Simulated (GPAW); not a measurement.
# AlAs: what the settings do to the optical spectrum

Aim: to see which settings the spectrum of AlAs depends on, and what each costs.

Main program and level: GPAW 26.7.0; DFT, PBE, plane-wave PAW (GPAW data sets), scalar-relativistic, RPA, optical limit.

## Step 1: The starting structure

It takes space group F-43m (No. 216, cubic). The conventional cell has a = 5.661 Å, b = 5.661 Å, c = 5.661 Å, α = 90.00°, β = 90.00°, γ = 90.00°. As has 4 Al at 2.45 Å nearest. Nearest to Al lie 4 As at 2.45 Å. Farther neighbours are not listed.

Structure file:

```cif
data_structure
_symmetry_space_group_name_H-M 'P 1'
_symmetry_Int_Tables_number 1
_cell_length_a 4.0028
_cell_length_b 4.0028
_cell_length_c 4.0028
_cell_angle_alpha 60.000
_cell_angle_beta 60.000
_cell_angle_gamma 60.000
_cell_volume 45.35
loop_
_atom_site_label
_atom_site_type_symbol
_atom_site_fract_x
_atom_site_fract_y
_atom_site_fract_z
_atom_site_occupancy
As1 As 0.75000 0.75000 0.75000 1
Al2 Al 0.00000 0.00000 0.00000 1
```

## Step 2: Ground state

First the ground state: is it a metal or has it a gap?

This step: DFT, PBE, plane-wave PAW (GPAW data sets), scalar-relativistic, ground state (GPAW 26.7.0).

The input, gs.py:

```python
from ase import Atoms
from ase.dft.bandgap import bandgap
from gpaw import GPAW, PW, FermiDirac

atoms = Atoms(['As', 'Al'],
              cell=[[0.000000000000, 2.830400000000, 2.830400000000],
                    [2.830400000000, 0.000000000000, 2.830400000000],
                    [2.830400000000, 2.830400000000, 0.000000000000]],
              scaled_positions=[[0.750000000000, 0.750000000000, 0.750000000000],
                                [0.000000000000, 0.000000000000, 0.000000000000]],
              pbc=[True, True, True])
atoms.calc = GPAW(mode=PW(500), xc='PBE', kpts={'size': (7, 7, 7), 'gamma': True},
                  occupations=FermiDirac(0.05), maxiter=150, txt='gs.txt')
print('energy (eV)', atoms.get_potential_energy())
print('Fermi level (eV)', atoms.calc.get_fermi_level())
print('valence electrons', atoms.calc.get_number_of_electrons())
print('gap (eV)', bandgap(atoms.calc, output=None)[0])
print('direct gap (eV)', bandgap(atoms.calc, direct=True, output=None)[0])
atoms.calc.write('gs.gpw')
```

Launch:

```
OMP_NUM_THREADS=1 python gs.py
```

Numbers of over 12 decimals in the logs are rounded to 6 here.

Log:

```text
__  _  _
 | _ |_)|_||  |
 |__||  | ||/\| - 26.7.0

Versions:
  Python: 3.12.14
  ASE:    3.29.0
  Numpy:  2.5.5
  Scipy:  1.18.1
  Libxc:  7.0.0

Input parameters:
  mode=PW(ecut=500.0),
  kpts=MonkhorstPack(size=(7, 7, 7), gamma=True),
  maxiter=150,
  occupations=Occupations(name='fermi-dirac', width=0.05, fixmagmom=False),
  xc=XC(name='PBE')

Diagonalizing LCAO Hamiltonian
Converting LCAO to pw mode

[...]
|          6 |         8.603 |     0.000 |
|          7 |         8.603 |     0.000 |

Gap: 1.542 eV
Transition (v -> c):
  (s=0, k=0, n=3, [0.00, 0.00, 0.00]) -> (s=0, k=16, n=4, [0.43, 0.43, 0.00])
Direct/indirect transitions are different
Direct gap: 2.064 eV
Transition at: (s=0, k=0, n=3, [0.00, 0.00, 0.00])

--- standard output ---
energy (eV) -9.348281
Fermi level (eV) 5.066964
valence electrons 8.0
gap (eV) 1.541863
direct gap (eV) 2.063680
[key lines of the parts left out:]
Converged in 8 steps
Free energy:      -9.348281
dipole moment: (-6.366476, -6.366476, -6.366476)  # |e|*Ang
```

It took 3.8 s on 1 thread of Arm Neoverse V2, shared host; peak memory 0.13 GiB.

Numbers from this step:

```
energy                 : -9.348 eV
Fermi energy           : 5.067 eV
gap on the k-mesh      : 1.542 eV
direct gap on the mesh : 2.064 eV
electrons              : 8
```

There is a gap, 1.54 eV on this mesh (points off the mesh can give less), so no carriers' term is needed.

## Step 3: Bands for the response

At the fixed density, many empty bands are solved on the mesh of the response, since the spectrum sums over them.

This step: DFT, PBE, plane-wave PAW (GPAW data sets), scalar-relativistic, bands at fixed density (GPAW 26.7.0).

The input, nscf.py:

```python
from ase.dft.bandgap import bandgap
from gpaw import GPAW, FermiDirac

calc = GPAW('gs.gpw').fixed_density(kpts={'size': (11, 11, 11), 'gamma': True}, nbands=34, convergence={'bands': 28},
                                    occupations=FermiDirac(0.001), txt='nscf.txt')
print('gap (eV)', bandgap(calc, output=None)[0])
print('direct gap (eV)', bandgap(calc, direct=True, output=None)[0])
print('top band over the Fermi level (eV)', min(calc.get_eigenvalues(kpt=k)[27] for k in range(len(calc.get_ibz_k_points()))) - calc.get_fermi_level())
calc.write('full.gpw', mode='all')
```

Launch:

```
OMP_NUM_THREADS=1 python nscf.py
```

Log:

```text
Diagonalizing LCAO Hamiltonian
Converting LCAO to pw mode
convergence criteria:
- Maximum integral of absolute [eigenst]ate change: 4e-08 eV^2 / valence electron
maximum number of iterations: 150

SCF iterations
|iter     |      energy | eigst |  dens |
|iter:   1||             | +3.59 |       |
|iter:   2||             | +1.89 |       |
|iter:   3||             | -0.05 |       |
[...]
|iter:   9||             | -6.46 |       |
|iter:  10||             | -7.07 |       |
|iter:  11||             | -7.62c|       |
SCF steps: 11
  __  _  _
 | _ |_)|_||  |
 |__||  | ||/\| - 26.7.0

Versions:
  Python: 3.12.14
  ASE:    3.29.0
  Numpy:  2.5.5
  Scipy:  1.18.1
  Libxc:  7.0.0

Input parameters:
  mode=PW(ecut=500.0),
  convergence={'bands': 28},
  gpts=array([21, 21, 21]),
  kpts=MonkhorstPack(size=(11, 11, 11), gamma=True),
  maxiter=150,
  nbands=34,
  occupations=Occupations(name='fermi-dirac', width=0.001, fixmagmom=False),
  parallel={},
  xc=XC(name='PBE')

--- standard output ---
gap (eV) 1.476547
direct gap (eV) 2.063680
top band over the Fermi level (eV) 28.703853
```

The job ended after 38 s (1 thread; peak memory 0.18 GiB).

This step gave:

| Property | Result |
| --- | --- |
| gap on the k-mesh | 1.477 eV |

## Step 4: Dielectric function, RPA

Local fields let the induced charge screen the field inside the cell, which as a rule lowers ε, most along directions where the density is uneven.

This step: DFT, PBE, plane-wave PAW (GPAW data sets), scalar-relativistic, RPA, optical limit (GPAW 26.7.0).

The input, df.py:

```python
from gpaw.response.df import DielectricFunction

df = DielectricFunction('full.gpw', frequencies={'type': 'nonlinear', 'domega0': 0.03, 'omega2': 8},
                        ecut=60,
                        eta=0.2,
                        nbands=28,
                        txt='df.txt')
for direction in ['x']:
    df.get_dielectric_function(xc='RPA', direction=direction, filename=f'df_{direction}.csv')
```

Launch:

```
OMP_NUM_THREADS=1 python df.py
```

Log:

```text
Using integrator: PointIntegrator
NonLinearFrequencyDescriptor(from 0.000 to 47.973 eV, 460 points)
Nonperiodic BCs:  [False False False]
Using integrator: PointIntegrator
NonLinearFrequencyDescriptor(from 0.000 to 47.973 eV, 460 points)
Nonperiodic BCs:  [False False False]

Calculating chi0 body with:
    Ground state adapter containing:
    Number of spins: 1
    Number of kpoints: 1331
    Number of irreducible kpoints: 56
    Number of completely occupied states: 4
    Number of partially occupied states: 4

    Linear response parametrization:
    q_c: [0.0, 0.0, 0.0]
[...]
Calculating chi0 optical extensions with:
    Ground state adapter containing:
    Number of spins: 1
    Number of kpoints: 1331
    Number of irreducible kpoints: 56
    Number of completely occupied states: 4
    Number of partially occupied states: 4

    Linear response parametrization:
    Number of frequency points: 460
    Planewave cutoff: 60.0
    Number of bands: 28
    Number of planewaves: 59
    Broadening (eta): 0.2
Integrating chi0 head and wings.

Symmetries of q_c:
    Direct symmetries (Uq -> q): 24
    Indirect symmetries (TUq -> q): 24
In total 48 allowed symmetries.

56 groups of equivalent kpoints. 95.792637% reduction.

Integral kind: spectral function wings
```

It took 4.6 s on 1 thread; peak memory 0.27 GiB.

Read-outs, printed or worked out from the files:

```
electronic dielectric constant ε∞, mean over x, y and z (by symmetry where fewer were run) : 8.586
main peak of Im epsilon, first axis                                                        : 4.270 eV
centre of weight of the strongest loss peak in the window                                  : 15.75 eV
```

Values under the direct gap are tails of Lorentzian lines. The Im ε, E ∥ x by photon energy; read off at these points:

```
photon energy (eV)  Im ε, E ∥ x
              0.00            0
              0.50       0.0862
              1.00        0.195
              1.50        0.382
              2.00         1.03
              2.50         1.89
              3.00         6.32
              3.50         9.40
              4.00         15.7
              4.29         19.9
              4.50         16.2
              5.00         13.3
              5.50         11.4
              6.00         6.29
              6.50         5.47
              7.00         4.75
              7.50         3.59
              8.00         3.12
              8.50         2.19
              9.00         2.17
              9.50         1.65
             10.00         1.74
             10.50         1.16
             11.00         1.05
             11.50        0.736
             12.00        0.697
             12.50        0.520
             13.00        0.460
             13.50        0.374
             14.00        0.399
             14.50        0.352
             15.00        0.342
             15.50        0.316
             16.00        0.287
             16.50        0.286
             17.00        0.262
             17.50        0.259
             18.00        0.208
             18.50        0.226
             19.00        0.201
             19.50        0.208
             20.00        0.170
             20.50        0.154
             21.00        0.148
             21.50        0.135
```

The Im ε, E ∥ x has its highest peak at 4.29 eV. 

## Step 5: ALDA kernel

The adiabatic LDA kernel adds short-range exchange and correlation to the response; in crystals it binds no excitons.

This step: DFT, PBE, plane-wave PAW (GPAW data sets), scalar-relativistic, linear-response TDDFT with the ALDA kernel, optical limit (GPAW 26.7.0).

df.py, as its differences from that of step 4:

```diff
@@ -8,2 +8,2 @@
 for direction in ['x']:
-    df.get_dielectric_function(xc='RPA', direction=direction, filename=f'df_{direction}.csv')
+    df.get_dielectric_function(xc='ALDA', direction=direction, filename=f'df_{direction}.csv')
```

Launch:

```
OMP_NUM_THREADS=1 python df.py
```

Log:

```text
Using integrator: PointIntegrator
NonLinearFrequencyDescriptor(from 0.000 to 47.973 eV, 460 points)
Nonperiodic BCs:  [False False False]
Using integrator: PointIntegrator
NonLinearFrequencyDescriptor(from 0.000 to 47.973 eV, 460 points)
Nonperiodic BCs:  [False False False]

Calculating chi0 body with:
    Ground state adapter containing:
    Number of spins: 1
    Number of kpoints: 1331
    Number of irreducible kpoints: 56
    Number of completely occupied states: 4
    Number of partially occupied states: 4

    Linear response parametrization:
    q_c: [0.0, 0.0, 0.0]
[...]
Calculating chi0 optical extensions with:
    Ground state adapter containing:
    Number of spins: 1
    Number of kpoints: 1331
    Number of irreducible kpoints: 56
    Number of completely occupied states: 4
    Number of partially occupied states: 4

    Linear response parametrization:
    Number of frequency points: 460
    Planewave cutoff: 60.0
    Number of bands: 28
    Number of planewaves: 59
    Broadening (eta): 0.2
Integrating chi0 head and wings.

Symmetries of q_c:
    Direct symmetries (Uq -> q): 24
    Indirect symmetries (TUq -> q): 24
In total 48 allowed symmetries.

56 groups of equivalent kpoints. 95.792637% reduction.

Integral kind: spectral function wings
```

Wall time 5.7 s (1 thread); peak memory 0.53 GiB.

Numbers from this step:

- electronic dielectric constant ε∞, mean over x, y and z (by symmetry where fewer were run): 9.170
- main peak of Im epsilon, first axis: 4.238 eV
- centre of weight of the strongest loss peak in the window: 15.90 eV

The runs together. Im ε against photon energy; read off at these points:

```
photon energy (eV)  base run  ALDA kernel
              0.00         0            0
              0.50    0.0862       0.0962
              1.00     0.195        0.218
              1.50     0.382        0.428
              2.00      1.03         1.14
              2.50      1.89         2.15
              3.00      6.32         7.26
              3.50      9.40         11.1
              4.00      15.7         18.4
              4.24      19.8         22.1
              4.29      19.9         21.8
              4.50      16.2         16.9
              5.00      13.3         13.9
              5.50      11.4         11.2
              6.00      6.29         6.27
              6.50      5.47         5.43
              7.00      4.75         4.75
              7.50      3.59         3.51
              8.00      3.12         2.97
              8.50      2.19         2.16
              9.00      2.17         2.12
              9.50      1.65         1.57
             10.00      1.74         1.63
             10.50      1.16         1.07
             11.00      1.05        0.973
             11.50     0.736        0.662
             12.00     0.697        0.636
             12.50     0.520        0.473
             13.00     0.460        0.430
             13.50     0.374        0.357
             14.00     0.399        0.388
             14.50     0.352        0.341
             15.00     0.342        0.327
             15.50     0.316        0.304
             16.00     0.287        0.276
             16.50     0.286        0.269
             17.00     0.262        0.240
             17.50     0.259        0.239
             18.00     0.208        0.195
             18.50     0.226        0.214
             19.00     0.201        0.188
             19.50     0.208        0.187
             20.00     0.170        0.154
             20.50     0.154        0.143
             21.00     0.148        0.137
             21.50     0.135        0.128
```

ε∞ goes from 8.59 to 9.17, the main peak goes from 4.27 to 4.24 eV and the centre of weight of the strongest loss peak goes from 15.8 to 15.9 eV, at about the same cost with the bands' step included (this step alone took 5.7 s, against 4.6 s).

## Step 6: Results

| Quantity | Value |
| --- | --- |
| electronic dielectric constant ε∞, mean over x, y and z (by symmetry where fewer were run) (RPA) | 8.59 |
| main peak of Im epsilon, first axis | 4.27 eV |
| centre of weight of the strongest loss peak in the window, first axis | 15.8 eV |

In words: ε∞ moves in “ALDA kernel” (+7 %). On the mesh the gap is 1.48 eV and the least direct gap 2.06 eV, so on this mesh the band edges lie at different points. In the base spectrum excitons and phonon-assisted transitions are missing; PBE gaps are as a rule too small, which pulls the onset down and ε∞ up. The sum runs over mesh points, so small or evenly spaced maxima can still be ripples of the mesh.

[Machine, clock and banner lines and Python warnings are left out of the logs.]

[Logs are printed without paths, hosts, clocks, repeated set-up lines and the standing remarks that a program may print on its own settings, such as how far it seeks lower states.]

[Hosts, paths, dates, database ids (printed as entryN), source tags and the programs' standing remarks are cut or masked in the printed files.]
